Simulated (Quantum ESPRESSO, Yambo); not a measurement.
Two runs on InP (F-43m).

```xyz
2
Lattice="0.0000 2.9343 2.9343 2.9343 0.0000 2.9343 2.9343 2.9343 0.0000" Properties=species:S:1:pos:R:3 pbc="T T T"
In    0.0000    0.0000    0.0000
P     1.4672    1.4672    1.4672
```

The cell and positions come from the Crystallography Open Database and are kept as given unless a step says otherwise.

The first (Yambo, G0W0 on PBE, norm-conserving files, 4×4×4 mesh, 256 bands, screening to 231.3 eV, Godby-Needs plasmon pole) moved the gap on the mesh from 0.69 eV to 1.38 eV.

What gap does the second give (Yambo, one-shot Hartree-Fock on PBE, norm-conserving files, 4×4×4 mesh, 256 bands, static)?

6.40 eV, that is +5.02 eV from the first. Without screening, exchange opens the gap far too much.

The 4×4×4 mesh is coarse for this cell, which bears on the long-range parts of exchange and screening.

The many-body steps are scalar-relativistic: spin-orbit coupling is not in them.

Measured cost of this study's runs, whether or not they are used above (InP, 2 atoms, cutoff 80 Ry), all on 4 MPI ranks of Intel Xeon Platinum 8559C (Emerald Rapids), shared host:

| program | run | level | k-mesh | bands | screening cutoff | frequencies | wall time |
| --- | --- | --- | --- | --- | --- | --- | --- |
| Quantum ESPRESSO's pw.x | SCF | PBE | 6×6×6 | – | – | – | 4.9 s |
| Quantum ESPRESSO's pw.x | states at fixed density | PBE | 4×4×4 | 609 | – | – | 65 s |

Each time is that of one step. Some steps read the files of earlier runs, which need not all be listed here.

[Paths, hosts, dates, memory and timing lines, banners, echoed tables and standing remarks are left out of the program output.]

[Logs are printed without paths, hosts, clocks, repeated set-up lines and the standing remarks that a program may print on its own settings, such as how far it seeks lower states.]

[Runs of the session that timed out or met a known fault of the program may be left out.]

[Hosts, paths, dates, database ids (printed as entryN), source tags and the programs' standing remarks are cut or masked in the printed files.]

[This study's Quantum ESPRESSO runs used version 7.5.]
